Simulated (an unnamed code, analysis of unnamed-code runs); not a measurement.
# The vacancy V_S (site 2) in SrAl2S4 (Cccm) at charge 0, part 2 of 2

How does the lattice of SrAl2S4 (Cccm) respond to V_S (site 2) at charge 0, and which states lie at the filling edge? The model is a cell of 56 host atoms with 1 S taken out.

unnamed code; plane-wave PAW DFT, PBEsol; relaxation and single points of a defect supercell.

So far: The structure; Relaxation, PBEsol.

## 3. Levels and charges at this geometry

Level of this step: plane-wave PAW DFT, PBEsol; single point of a neutral defect supercell on the structure relaxed with PBEsol (unnamed code).

This run also reports how far each state near the gap is spread.

q0.point/input.yaml reads:

```yaml
crystal:
  checkpoint: "../q0.relax_smeared.run"
  host: checkpoint
basis:
  ecutwfc: 420
  xc_grid: 2
hamiltonian:
  xc: pbesol
kpoints:
  mp_grid: { grid: [1, 1, 1] }
scf:
  occupations: { method: fermi_dirac, width: 0.01 }
  max_iter: 60
output:
  forces: true
  eigenvalues: true
  charged_corrections:
    epsilon: [5.15, 4.65, 4.64]
    static_epsilon: [9.32, 8.46, 7.92]
    defect_position: [0.417431, 0.417431, 0.832569]
  eigenstates: { localisation: true }
  populations: true
  band_densities: [{ bands: [v1, v1] }, { bands: [c1, c1] }]
  write_density: true
  write_potential: true
  volumetric_format: npy
  elf: true
checkpoint:
  read: "../q0.relax_smeared.run"
  write: "../q0.point.run"
  compress: false
  write_wavefunctions: false
  write_every: 100000
```

Command:

```bash
> dft run input.yaml --threads 4 --pin off --max-ram 7536MiB --backend cpu --events-out ev --progress --plain --runs-dir out
```

Numbers of over 12 decimals in the logs are rounded to 6 here.

The program printed:

```text
[...]
crystal.checkpoint: the structure is that of <dir>, a `relax` run, at its step 7: its result, under pbesol at a charge of 0 e; 55 atoms read, 0 with a starting moment; crystal.structure_sha256 for this input is
[...]
Crystal: 55 atoms, lattice volume = 1277.713 Å³
Basis set: ecut = 420 eV, 24919 PW (Γ), exchange–correlation on 200×162×160 points (8 copies of the dense FFT grid, shifted against one another)
Bands: 212, of which v1, the nominal top of the filled ones, is band 157 counted from 1 (156 counted from 0)
Symmetry: 1 space group operations
[...]
k-points: 1
[...]
SCF iter   1: F=—  HF=-63841.178873 eV  |F-HF|=—  |Δ(HF+E_count)|=         —  Δρ=1.68e-6  dr2=5.02e-8  ethr=5.06e-11  ⟨swp⟩=5.0  Hψ=523  notcnv=0
[...]
SCF iter   2: F=-63841.178873 eV  HF=-63841.178873 eV  |F-HF|=3.27e-8  |Δ(HF+E_count)|=   3.06e-8  Δρ=9.64e-7  dr2=1.81e-8  ethr=1.60e-11  ⟨swp⟩=8.0  Hψ=1224  notcnv=0
SCF 1 converged in 2 iterations: F = -63841.178873 eV  dr2 = 1.81e-8
[...]
SCF converged after 2 iterations
Free energy (F): -63841.178873 eV
[...]
Internal energy: -63841.178873 eV  (E = F + TS)
E sigma→0 (E₀):  -63841.178873 eV
Fermi energy:    6.582119 eV
[...]
--- Forces (eV/Å), atoms counted from 1 ---
  atom   1  Sr     0.00174635    -0.00059791     0.00206712
  atom   2  Sr    -0.00010539     0.00048404    -0.00205105
  [... 3 atoms left out ...]
  atom   6  Sr     0.00262032    -0.00131055    -0.00130507
  [... 1 atom left out ...]
  atom   8  Sr    -0.00048056    -0.00043595    -0.00100494
  [... 3 atoms left out ...]
  atom  12  Al     0.00239981    -0.00099674    -0.00171044
  [... 1 atom left out ...]
  atom  14  Al    -0.00010832     0.00276548    -0.00034816
  [... 6 atoms left out ...]
  atom  21  Al    -0.00021161     0.00032815    -0.00320641
  [... 6 atoms left out ...]
  atom  28  S      0.00021894    -0.00103584     0.00141050
  [... 1 atom left out ...]
  atom  30  S      0.00146642    -0.00008720    -0.00080090
  [... 17 atoms left out ...]
  atom  48  S     -0.00002870    -0.00131549     0.00529058
  atom  49  S      0.00079516    -0.00111136     0.00125556
  [... 2 atoms left out ...]
  atom  52  S      0.00047525     0.00050709     0.00014773
  [... 3 atoms left out ...]
  max |Σ_I F_I| component: 3.61e-5 eV/Å
--- Band table (eV) ---
[...]
--- Löwdin populations: 55 sites ---
  site symbol       q [e]
     0     Sr      8.3158
     1     Sr      8.3176
  [... 3 atoms left out ...]
     5     Sr      8.3104
  [... 1 atom left out ...]
     7     Sr      8.3104
  [... 3 atoms left out ...]
    11     Al      2.7375
  [... 1 atom left out ...]
    13     Al      2.7378
  [... 6 atoms left out ...]
    20     Al      2.4508
  [... 6 atoms left out ...]
    27      S      6.5773
  [... 1 atom left out ...]
    29      S      6.5775
  [... 17 atoms left out ...]
    47      S      6.6038
    48      S      6.5771
  [... 2 atoms left out ...]
    51      S      6.5771
  [... 3 atoms left out ...]
  spilling = 0.012419 (of n_electrons = 314.000000)
--- Band densities, each state counted as filled ---
  window                                       electrons  max residual (eV)  cut levels
  bands: [v1, v1]                               2.000000             3.4e-9           0
  bands: [c1, c1]                               2.000000             3.4e-5           0
```

The job ended after 5.2 s (4 threads of Intel Xeon Platinum 8375C at 2.90GHz (Ice Lake), shared host; peak memory 1.4 GiB; 17 s of CPU time).

States next to the filling edge at the first k-point, on the run's own zero (eigenstates.tsv). The participation number counts the atoms that a state is spread over, of 55; bands count from 0.

```
spin  band  energy (eV)  occupation  participation  largest share on  share
both   151        4.071        2.00           15.3               S54   0.13
both   152        4.114        2.00           28.9               S54   0.09
both   153        4.187        2.00           19.0               S41   0.07
both   154        4.243        2.00           19.7               S36   0.07
both   155        4.272        2.00           17.9               S48   0.10
both   156        5.208        2.00            6.1              Al12   0.25
both   157        7.956        0.00            9.6              Al12   0.21
both   158        8.120        0.00           40.6               Sr1   0.05
both   159        8.235        0.00           48.7               Sr8   0.04
both   160        8.266        0.00           48.5               Sr6   0.04
both   161        8.399        0.00           13.5              Al14   0.16
```

Under PBEsol at the zone centre alone, the highest filled state is spread over 6 of 55 atoms, and the lowest empty one, 2.75 eV above it, is spread over 10 of 55 atoms.

Löwdin populations of the atoms near the centre, and their excess over far atoms of the same element, which can also hold differences between inequivalent host sites (the log counts sites from 0):

```
atom  distance from the centre (Å)  electrons  excess
Al14                          2.10      2.738   0.285
Al12                          2.11      2.737   0.284
 Sr6                          3.17      8.310  -0.005
 Sr8                          3.19      8.310  -0.005
 S49                          3.41      6.577   0.006
 S52                          3.42      6.577   0.006
 S48                          3.55      6.604   0.032
 S30                          3.66      6.577   0.006
```

Smooth density of the highest filled band in the bc plane at fractional x = 0.417, through the centre, with atoms of Sr and Al and S within 0.45 Å of it.

Ten even steps from '0' (0.00 Å⁻³) to '9' (0.15 Å⁻³), each cell a mean:
```
0000000000000000000000000000000000
0000000000000112221000000000000000
0000000000001124663100000000000000
0000000000001235896100000000000000
0000000000000135798300000000000000
0000000000000123555310000000000000
0000000000000011222100000000000000
0000000000000000110000000000000000
0000000000000000000000000000000000
0000000000000000000000000000000000
0000000000000000000000000000000000
0000000000000000000000000000000000
0000000000000000000000000000000000
0000000000000000000000000000000000
0000000000000000000000000000000000
0000000000000000000000000000000000
0000000000000000000000000000000000
0000000000000000000000000000000000
0000000000000000000000000000000000
0000000000000000000000000000000000
0000000000000000000000000000000000
0000000000000000000000000000000000
0000000000000000000000000000000000
0000000000000000000000000000000000
```
Columns run along b (12.0 Å), rows up along c (11.9 Å). Atoms in or near the plane, at fractional coordinates: Sr at (0.87, 0.12), Sr at (0.87, 0.63), Al at (0.62, 0.38), Al at (0.60, 0.87), Al at (0.13, 0.37), Al at (0.13, 0.87), S at (0.92, 0.33), S at (0.92, 0.83), S at (0.42, 0.33).

Smooth density of the lowest empty band in the bc plane at fractional x = 0.417, through the centre, with atoms of Sr and Al and S within 0.45 Å of it.

Values in Å⁻³, 13 rows by 16 columns, each cell a mean:
```
0.000 0.000 0.000 0.000 0.000 0.000 0.005 0.023 0.038 0.011 0.002 0.001 0.000 0.000 0.000 0.000
0.000 0.000 0.000 0.000 0.001 0.001 0.002 0.029 0.067 0.021 0.005 0.000 0.001 0.000 0.001 0.002
0.000 0.001 0.000 0.000 0.001 0.003 0.003 0.004 0.024 0.019 0.007 0.000 0.001 0.000 0.001 0.002
0.000 0.001 0.000 0.000 0.001 0.003 0.006 0.006 0.002 0.003 0.002 0.000 0.001 0.001 0.000 0.000
0.000 0.000 0.000 0.000 0.000 0.001 0.002 0.003 0.002 0.000 0.000 0.000 0.000 0.001 0.000 0.000
0.000 0.000 0.000 0.000 0.000 0.000 0.000 0.000 0.000 0.000 0.000 0.000 0.000 0.000 0.000 0.000
0.000 0.000 0.000 0.000 0.000 0.000 0.000 0.000 0.000 0.000 0.000 0.000 0.000 0.000 0.000 0.000
0.000 0.000 0.000 0.000 0.000 0.000 0.000 0.000 0.000 0.001 0.001 0.000 0.000 0.000 0.000 0.000
0.000 0.000 0.000 0.001 0.000 0.001 0.000 0.000 0.000 0.000 0.000 0.000 0.000 0.000 0.000 0.000
0.000 0.000 0.000 0.000 0.000 0.000 0.000 0.000 0.000 0.000 0.000 0.000 0.000 0.000 0.000 0.000
0.000 0.000 0.000 0.000 0.000 0.000 0.000 0.000 0.000 0.000 0.001 0.001 0.000 0.001 0.001 0.001
0.000 0.000 0.000 0.000 0.000 0.000 0.000 0.000 0.001 0.002 0.001 0.002 0.001 0.002 0.006 0.003
0.001 0.000 0.000 0.000 0.000 0.000 0.001 0.003 0.002 0.008 0.004 0.001 0.000 0.001 0.001 0.001
```
Columns run along b (12.0 Å), rows up along c (11.9 Å). Atoms in or near the plane, at fractional coordinates: Sr at (0.87, 0.12), Sr at (0.87, 0.63), Al at (0.62, 0.38), Al at (0.60, 0.87), Al at (0.13, 0.37), Al at (0.13, 0.87), S at (0.92, 0.33), S at (0.92, 0.83), S at (0.42, 0.33).

ELF in the bc plane at fractional x = 0.417, through the centre, with atoms of Sr and Al and S within 0.45 Å of it. It is the smooth field of the valence electrons, not physical close to the nuclei.

Ten even steps from '0' (0.00) to '9' (0.98), each cell a mean:
```
1478888741000111235788875200122210
2257776420001356654577642003688764
7411332100002799983002210015898788
8610023200003899995000221004884148
8731256420002799998412443102687347
7532466421001589998522333100378887
4211233321000145654211121000113565
0000001110000001111000000035652111
1244320000000000012343210178888400
3688875200000000025788751168768720
4788998620000000036788885137888620
3688898720000000025788886201344200
1478887520135532114788765100122210
2357765300378887532366642003788764
6311332101589878884001220015898788
8610023101588414886100231015884148
8631366310278634776213553103786347
6532566420037888764213443100378887
3211233320003566641001222100014665
0000001110000122100000000025652111
1244321000000000002343200168888400
3688875200000000035788741178768720
3788998730000000136889985037888720
3688899841000000136788887202454200
```
Columns run along b (12.0 Å), rows up along c (11.9 Å). Atoms in or near the plane, at fractional coordinates: Sr at (0.87, 0.12), Sr at (0.87, 0.63), Al at (0.62, 0.38), Al at (0.60, 0.87), Al at (0.13, 0.37), Al at (0.13, 0.87), S at (0.92, 0.33), S at (0.92, 0.83), S at (0.42, 0.33).

From the caveats of place-levels on the PBEsol run of this state at the zone centre alone, each cut to its opening words:

- charge 0: its only k-point is the zone centre, where a defect's energies can be off by tenths of an eV or more
- charge 0: its displacements don't fall off away from the defect: farther atoms stand 0.017 Å off the host's places

## 4. Summary of results

| Quantity | Value |
| --- | --- |
| charge | 0 |
| total moment | none, the run has no spin polarisation |
| energy gained in the first finished relaxation of this state as set up | 1.98 eV, from the randomly displaced start |
| largest displacement from the ideal sites | 0.18 Å |
| atoms nearest to the centre | Al 2.10, Al 2.11, Sr 3.17, Sr 3.19, S 3.41, S 3.42 Å |
| highest filled state at the first k-point | spread over 6 of 55 atoms |
| lowest empty state at the first k-point | 2.75 eV above it, spread over 10 of 55 atoms |

In words: At charge 0 the cell relaxes by 1.98 eV from its start (a figure that depends in part on that start) in its first finished relaxation; after the last one (PBEsol) atoms stand up to 0.18 Å from the ideal sites; at the first k-point the highest filled state is spread over 6 of 55 atoms and the lowest empty one lies 2.75 eV above it. place-levels (PBEsol) holds charge 0 at 0 μB, and puts (+1/0) at 1.00 eV above the valence top, with a gap of 3.80 eV. The energy fell by 1.984 eV from the randomly displaced start; against the sites as typed, Al14 ends farthest off, by 0.18 Å, once the mean shift is taken out. Limits: sampling at the zone centre alone can move energies of charged and open-shell states by tenths of an eV or more in cells of this size; PBEsol makes the gap too small and tends to spread out bound carriers.

[Logs are printed without paths, hosts, clocks, repeated set-up lines and the standing remarks that a program may print on its own settings, such as how far it seeks lower states.]

[Hosts, paths, dates, database ids (printed as entryN), source tags and the programs' standing remarks are cut or masked in the printed files.]

[A defect's name tells the site on which it was built; relaxed atoms can leave that site.]

[For some hosts the program warned that the k-mesh of the response run may be too coarse for force constants and the static dielectric constant; such warnings are not shown here.]
